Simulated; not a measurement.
# Pb_Si in SiO2 (P3_121), charge 0, part 2 of 2

Wanted: the geometry of Pb_Si at charge 0 in SiO2 (P3_121), and the states that it brings. We take a cell of 72 host atoms with 1 Si taken out and 1 Pb put in.

Plane-wave PAW DFT, r2SCAN; relaxation and single points of a defect supercell.

So far: Starting point; Geometry, r2SCAN.

## Step 3: Single point

Level of this step: plane-wave PAW DFT, r2SCAN; single point of a neutral defect supercell on the structure relaxed with r2SCAN; PAW set soft_1.

Defect states can disperse in a cell of this size, so the energy is taken again at a 2×2×2 shifted mesh, on the relaxed structure. This run also reports how far each state near the gap is spread.

The sampling is now a 2×2×2 shifted mesh.

Contents of q0.point/input.yaml:

```yaml
crystal:
  checkpoint: "../q0.relax.run"
  host: checkpoint
basis:
  ecutwfc: 500
  xc_grid: 2
hamiltonian:
  xc: r2scan
  pseudopotentials: { kind: paw, paw: { folder: soft_1 } }
kpoints:
  mp_grid: { grid: [2, 2, 2], shift: [0.5, 0.5, 0.5] }
scf:
  occupations: { method: fermi_dirac, width: 0.01 }
  max_iter: 60
output:
  forces: true
  eigenvalues: true
  charged_corrections:
    epsilon: [2.49, 2.49, 2.52]
    static_epsilon: [4.64, 4.64, 4.86]
    defect_position: [0.265514, 0.265514, 0.5]
  eigenstates: { localisation: true }
  populations: true
  band_densities: [{ bands: [v1, v1] }, { bands: [c1, c1] }]
  write_density: true
  write_potential: true
  volumetric_format: npy
  elf: true
checkpoint:
  read: "../q0.relax.run"
  write: "../q0.point.run"
  compress: false
  write_wavefunctions: false
  write_every: 100000
```

Started as:

```sh
$ dft run input.yaml --threads 4 --pin off --max-ram 15073MiB --backend cpu --events-out ev --progress --plain --runs-dir out
```

Numbers of over 12 decimals in the logs are rounded to 6 here.

Output:

```text
[...]
crystal.checkpoint: the structure is that of <dir>, a `relax` run, at its step 8: its result, under r2scan at a charge of 0 e; 72 atoms read, 0 with a starting moment; crystal.structure_sha256 for this input is
[...]
Crystal: 72 atoms, lattice volume = 908.797 Å³
Basis set: ecut = 500 eV, 23025 PW (Γ), exchange–correlation on 144×144×160 points (8 copies of the dense FFT grid, shifted against one another)
Bands: 269, of which v1, the nominal top of the filled ones, is band 197 counted from 1 (196 counted from 0)
Symmetry: 1 space group operations
[...]
k-points: 4 of 8 (time reversal used)
[...]
Stability of the state it starts from, as read at its close in the unpolarized treatment: not read negative (Ritz values of 1 − χ₀K, real part plus size of imaginary part, from 0.95 to 1.7, by its mixing steps under no symmetry)
[...]
SCF iter   5: F=-53998.231335 eV  HF=-53998.231335 eV  |F-HF|=2.08e-9  |Δ(HF+E_count)|=   1.63e-9  Δρ=1.47e-6  dr2=1.88e-8  dr2_τ=1.48e-9  ethr=2.54e-11  ⟨swp⟩=13.5  Hψ=8290  notcnv=0
SCF 1 converged in 5 iterations: F = -53998.231335 eV  dr2 = 1.88e-8
[...]
SCF converged after 5 iterations
Free energy (F): -53998.231335 eV
[...]
Internal energy: -53998.231335 eV  (E = F + TS)
E sigma→0 (E₀):  -53998.231335 eV
Fermi energy:    4.110035 eV
[...]
--- Forces (eV/Å), atoms counted from 1 ---
  atom   1  Si    -0.00163582    -0.00115590     0.00008629
  atom   2  Si    -0.00784149    -0.00492207    -0.00176490
  [... 1 atom left out ...]
  atom   4  O      0.00948766    -0.00086403     0.00616602
  [... 4 atoms left out ...]
  atom   9  O     -0.00011290    -0.00021699    -0.00122696
  atom  10  Pb    -0.00543789    -0.00831595     0.00163091
  [... 1 atom left out ...]
  atom  12  Si    -0.00179106    -0.00942498     0.00422761
  [... 1 atom left out ...]
  atom  14  O     -0.00098530    -0.00093271     0.00083718
  [... 1 atom left out ...]
  atom  16  O     -0.00501318     0.00888453    -0.00697285
  [... 13 atoms left out ...]
  atom  30  Si     0.00021174    -0.00519733    -0.00171539
  [... 7 atoms left out ...]
  atom  38  Si    -0.00256069    -0.00361778    -0.00119769
  [... 6 atoms left out ...]
  atom  45  O     -0.00037544     0.00037980     0.00008051
  [... 27 atoms left out ...]
  max |Σ_I F_I| component: 2.15e-4 eV/Å
--- Band table (eV) ---
[...]
[... further k-points left out ...]
--- Löwdin populations: 72 sites ---
  site symbol       q [e]
     0     Si      2.1980
     1     Si      2.2294
  [... 1 atom left out ...]
     3      O      6.7680
  [... 4 atoms left out ...]
     8      O      6.7691
     9     Pb     12.2119
  [... 1 atom left out ...]
    11     Si      2.2294
  [... 1 atom left out ...]
    13      O      6.7692
  [... 1 atom left out ...]
    15      O      6.7681
  [... 13 atoms left out ...]
    29     Si      2.2276
  [... 7 atoms left out ...]
    37     Si      2.2276
  [... 6 atoms left out ...]
    44      O      6.7935
  [... 27 atoms left out ...]
  spilling = 0.013239 (of n_electrons = 394.000000)
--- Band densities, each state counted as filled ---
  window                                       electrons  max residual (eV)  cut levels
  bands: [v1, v1]                               2.000000             1.4e-9           0
  bands: [c1, c1]                               2.000000             4.8e-4           0
```

Wall time 2.3 min (4 threads of Arm Neoverse V1, shared host); peak memory 5.6 GiB.

Under r2SCAN at a 2×2×2 shifted mesh the largest force component on this structure is 0.01 eV/Å.

States next to the filling edge at the first k-point, on the run's own zero (eigenstates.tsv). The participation number counts the atoms that a state is spread over, of 72; bands count from 0.

| spin | band | energy (eV) | occupation | participation | largest share on | share |
| --- | --- | --- | --- | --- | --- | --- |
| both | 191 | 2.174 | 2.00 | 39.3 | O16 | 0.05 |
| both | 192 | 2.190 | 2.00 | 32.9 | O68 | 0.06 |
| both | 193 | 2.232 | 2.00 | 38.2 | O4 | 0.06 |
| both | 194 | 2.251 | 2.00 | 34.2 | O14 | 0.07 |
| both | 195 | 2.286 | 2.00 | 32.4 | O16 | 0.07 |
| both | 196 | 2.294 | 2.00 | 34.1 | O9 | 0.06 |
| both | 197 | 5.926 | 0.00 | 5.4 | Pb10 | 0.34 |
| both | 198 | 9.814 | 0.00 | 65.9 | O59 | 0.02 |
| both | 199 | 10.291 | 0.00 | 41.1 | Pb10 | 0.08 |
| both | 200 | 10.418 | 0.00 | 45.0 | Pb10 | 0.06 |
| both | 201 | 10.759 | 0.00 | 53.2 | O67 | 0.04 |

Under r2SCAN at the first k-point of a 2×2×2 shifted mesh, the highest filled state is spread over 34 of 72 atoms, and the lowest empty one, 3.63 eV above it, is spread over 5 of 72 atoms.

Valence electrons by atom (Löwdin), nearest atoms first, with the excess over far atoms of the same element, which can also hold differences between inequivalent host sites (the log counts sites from 0):

| atom | distance from the centre (Å) | electrons | excess |
| --- | --- | --- | --- |
| Pb10 | 0.15 | 12.212 | - |
| O16 | 1.94 | 6.768 | -0.022 |
| O4 | 1.94 | 6.768 | -0.022 |
| O9 | 2.10 | 6.769 | -0.021 |
| O14 | 2.10 | 6.769 | -0.021 |
| Si12 | 3.13 | 2.229 | 0.030 |
| Si2 | 3.14 | 2.229 | 0.030 |
| Si38 | 3.29 | 2.228 | 0.028 |

Smooth density of the highest filled band in the ac plane at fractional y = 0.266, through the centre, with atoms of Si and O and Pb within 0.45 Å of it.

Ten steps, logarithmic in the rise over the least value, from '_' (0.00 Å⁻³) to '@' (0.11 Å⁻³), each cell a mean:
```
::__::--==--..____..==##%%**::____..::..______..--##%%**
....--**##==..____::++%%##++::__..--==--::__..--++##%%++
__..--++++==--..__::==**==..____..--****==..__::++**==::
____....--====..____::::::..______::++**==::____::::::..
________..::..____________________..::--::..____________
______________________________....______________________
::::::..____......__________::----..____________________
::::::..__....::::..______..::----..__________________..
......______........________......______________________
________________________________________________________
____________..::::..__..::::::..____________________....
::__________::----::..--++**++--..________________::====
--..____....::----....==%%@@%%==..______________..==####
::__..::--::....______--**%%**--____......____..--++##++
____..::====::..______......________::====--..__::----..
____..::++++==::..__________________--++++--..____....__
____..--++++==::..__________________..----::____________
........::::::..______________......____________________
::--::______________________::====--..________________..
::--::..__________________..--++++--..________________..
......______......__________::----..________..__________
________________________________________________________
______________________....________________________......
..______....________::====--..__________________..====--
```
Columns run along a (9.8 Å), rows up along c (10.8 Å). Atoms in or near the plane, at fractional coordinates: Si at (0.27, 0.00), Si at (0.00, 0.32), O at (0.49, 0.45), Pb at (0.28, 0.50), Si at (0.01, 0.83), O at (0.14, 0.89), O at (0.43, 0.94), Si at (0.77, 0.00), Si at (0.52, 0.33), O at (0.94, 0.44), Si at (0.78, 0.50), Si at (0.50, 0.83), O at (0.93, 0.94).

Smooth density of the lowest empty band in the ac plane at fractional y = 0.266, through the centre, with atoms of Si and O and Pb within 0.45 Å of it.

Values in Å⁻³, 13 rows by 16 columns, each cell a mean:
```
 0.00  0.00  0.00  0.00  0.00  0.00  0.00  0.00  0.00  0.00  0.00  0.00  0.00  0.00  0.00  0.00
 0.00  0.00  0.00  0.00  0.00  0.00  0.00  0.00  0.00  0.00  0.00  0.00  0.00  0.00  0.00  0.00
 0.00  0.00  0.00  0.00  0.00  0.00  0.00  0.00  0.00  0.00  0.00  0.00  0.00  0.00  0.00  0.00
 0.00  0.00  0.00  0.00  0.00  0.00  0.00  0.00  0.00  0.00  0.00  0.00  0.00  0.00  0.00  0.00
 0.00  0.00  0.00  0.00  0.01  0.01  0.01  0.00  0.00  0.00  0.00  0.00  0.00  0.00  0.00  0.00
 0.00  0.01  0.04  0.10  0.06  0.10  0.03  0.00  0.00  0.00  0.00  0.00  0.00  0.00  0.00  0.00
 0.00  0.01  0.06  0.09 -0.18  0.04  0.03  0.08  0.01  0.01  0.00  0.00  0.00  0.00  0.00  0.00
 0.00  0.00  0.02  0.03  0.07  0.06  0.04  0.09  0.04  0.02  0.00  0.00  0.00  0.00  0.00  0.00
 0.00  0.00  0.02  0.02  0.00  0.00  0.00  0.00  0.01  0.00  0.00  0.00  0.00  0.00  0.00  0.00
 0.00  0.00  0.00  0.00  0.00  0.00  0.00  0.00  0.00  0.00  0.00  0.00  0.00  0.00  0.00  0.00
 0.00  0.00  0.00  0.00  0.00  0.00  0.00  0.00  0.00  0.00  0.00  0.00  0.00  0.00  0.00  0.00
 0.00  0.00  0.00  0.00  0.00  0.00  0.00  0.00  0.00  0.00  0.00  0.00  0.00  0.00  0.00  0.00
 0.00  0.00  0.00  0.00  0.00  0.00  0.00  0.00  0.00  0.00  0.00  0.00  0.00  0.00  0.00  0.00
```
Columns run along a (9.8 Å), rows up along c (10.8 Å). Atoms in or near the plane, at fractional coordinates: Si at (0.27, 0.00), Si at (0.00, 0.32), O at (0.49, 0.45), Pb at (0.28, 0.50), Si at (0.01, 0.83), O at (0.14, 0.89), O at (0.43, 0.94), Si at (0.77, 0.00), Si at (0.52, 0.33), O at (0.94, 0.44), Si at (0.78, 0.50), Si at (0.50, 0.83), O at (0.93, 0.94).

ELF in the ac plane at fractional y = 0.266, through the centre, with atoms of Si and O and Pb within 0.45 Å of it. It is the smooth field of the valence electrons, not physical close to the nuclei.

Ten even steps from '0' (0.01) to '9' (0.83), each cell a mean:
```
5125785228999951146642289999
6258999528978962489994289779
4279899515899942799995158999
2259998401577421589984014664
2223554100011233235652000111
6752000000002688620000000014
7862001110003799841000000025
6741013431003788730000100014
3310012321000355310001220001
0000012232100000000012321000
1000233223312321000122211233
7200341002347995101112226899
9401232002369997203542259979
8313433333378897237997259868
7247885311268995379998326899
2158998510124532279998302565
3235787410001123235775100112
8741232100001478741110000036
9862000000002589861000000137
8852000121001589841001100036
5420001343100256410012320003
0000012454100001000023421000
0000011232122100000112211221
3001221223688730001112237887
```
Columns run along a (9.8 Å), rows up along c (10.8 Å). Atoms in or near the plane, at fractional coordinates: Si at (0.27, 0.00), Si at (0.00, 0.32), O at (0.49, 0.45), Pb at (0.28, 0.50), Si at (0.01, 0.83), O at (0.14, 0.89), O at (0.43, 0.94), Si at (0.77, 0.00), Si at (0.52, 0.33), O at (0.94, 0.44), Si at (0.78, 0.50), Si at (0.50, 0.83), O at (0.93, 0.94).

## Step 4: What came out

```
charge                                                                 : 0
total moment                                                           : none, the run has no spin polarisation
energy gained in the first finished relaxation of this state as set up : 18.46 eV, from the randomly displaced start
largest displacement from the ideal sites                              : 0.55 Å
neighbours of Pb10                                                     : O 2.01, O 2.01, O 2.03, O 2.03, Si 3.21, Si 3.21, Si 3.25, Si 3.25 Å
move of Pb10 off its site                                              : 0.15 Å
highest filled state at the first k-point                              : spread over 34 of 72 atoms
lowest empty state at the first k-point                                : 3.63 eV above it, spread over 5 of 72 atoms
```

What this shows: At charge 0 the cell relaxes by 18.46 eV from its start (a figure that depends in part on that start) in its first finished relaxation; after the last one (r2SCAN) atoms stand up to 0.55 Å from the ideal sites; at the first k-point the highest filled state is spread over 34 of 72 atoms and the lowest empty one lies 3.63 eV above it. The energy fell by 18.457 eV from the randomly displaced start; against the sites as typed, O9 ends farthest off, by 0.55 Å. Keep in mind: r2SCAN makes the gap too small and tends to spread out bound carriers; spin–orbit coupling, which can matter with heavy atoms, is left out.

[Logs are printed without paths, hosts, clocks, repeated set-up lines and the standing remarks that a program may print on its own settings, such as how far it seeks lower states.]

[Hosts, paths, dates, database ids (printed as entryN), source tags and the programs' standing remarks are cut or masked in the printed files.]

[A defect's name tells the site on which it was built; relaxed atoms can leave that site.]

[For some hosts the program warned that the k-mesh of the response run may be too coarse for force constants and the static dielectric constant; such warnings are not shown here.]
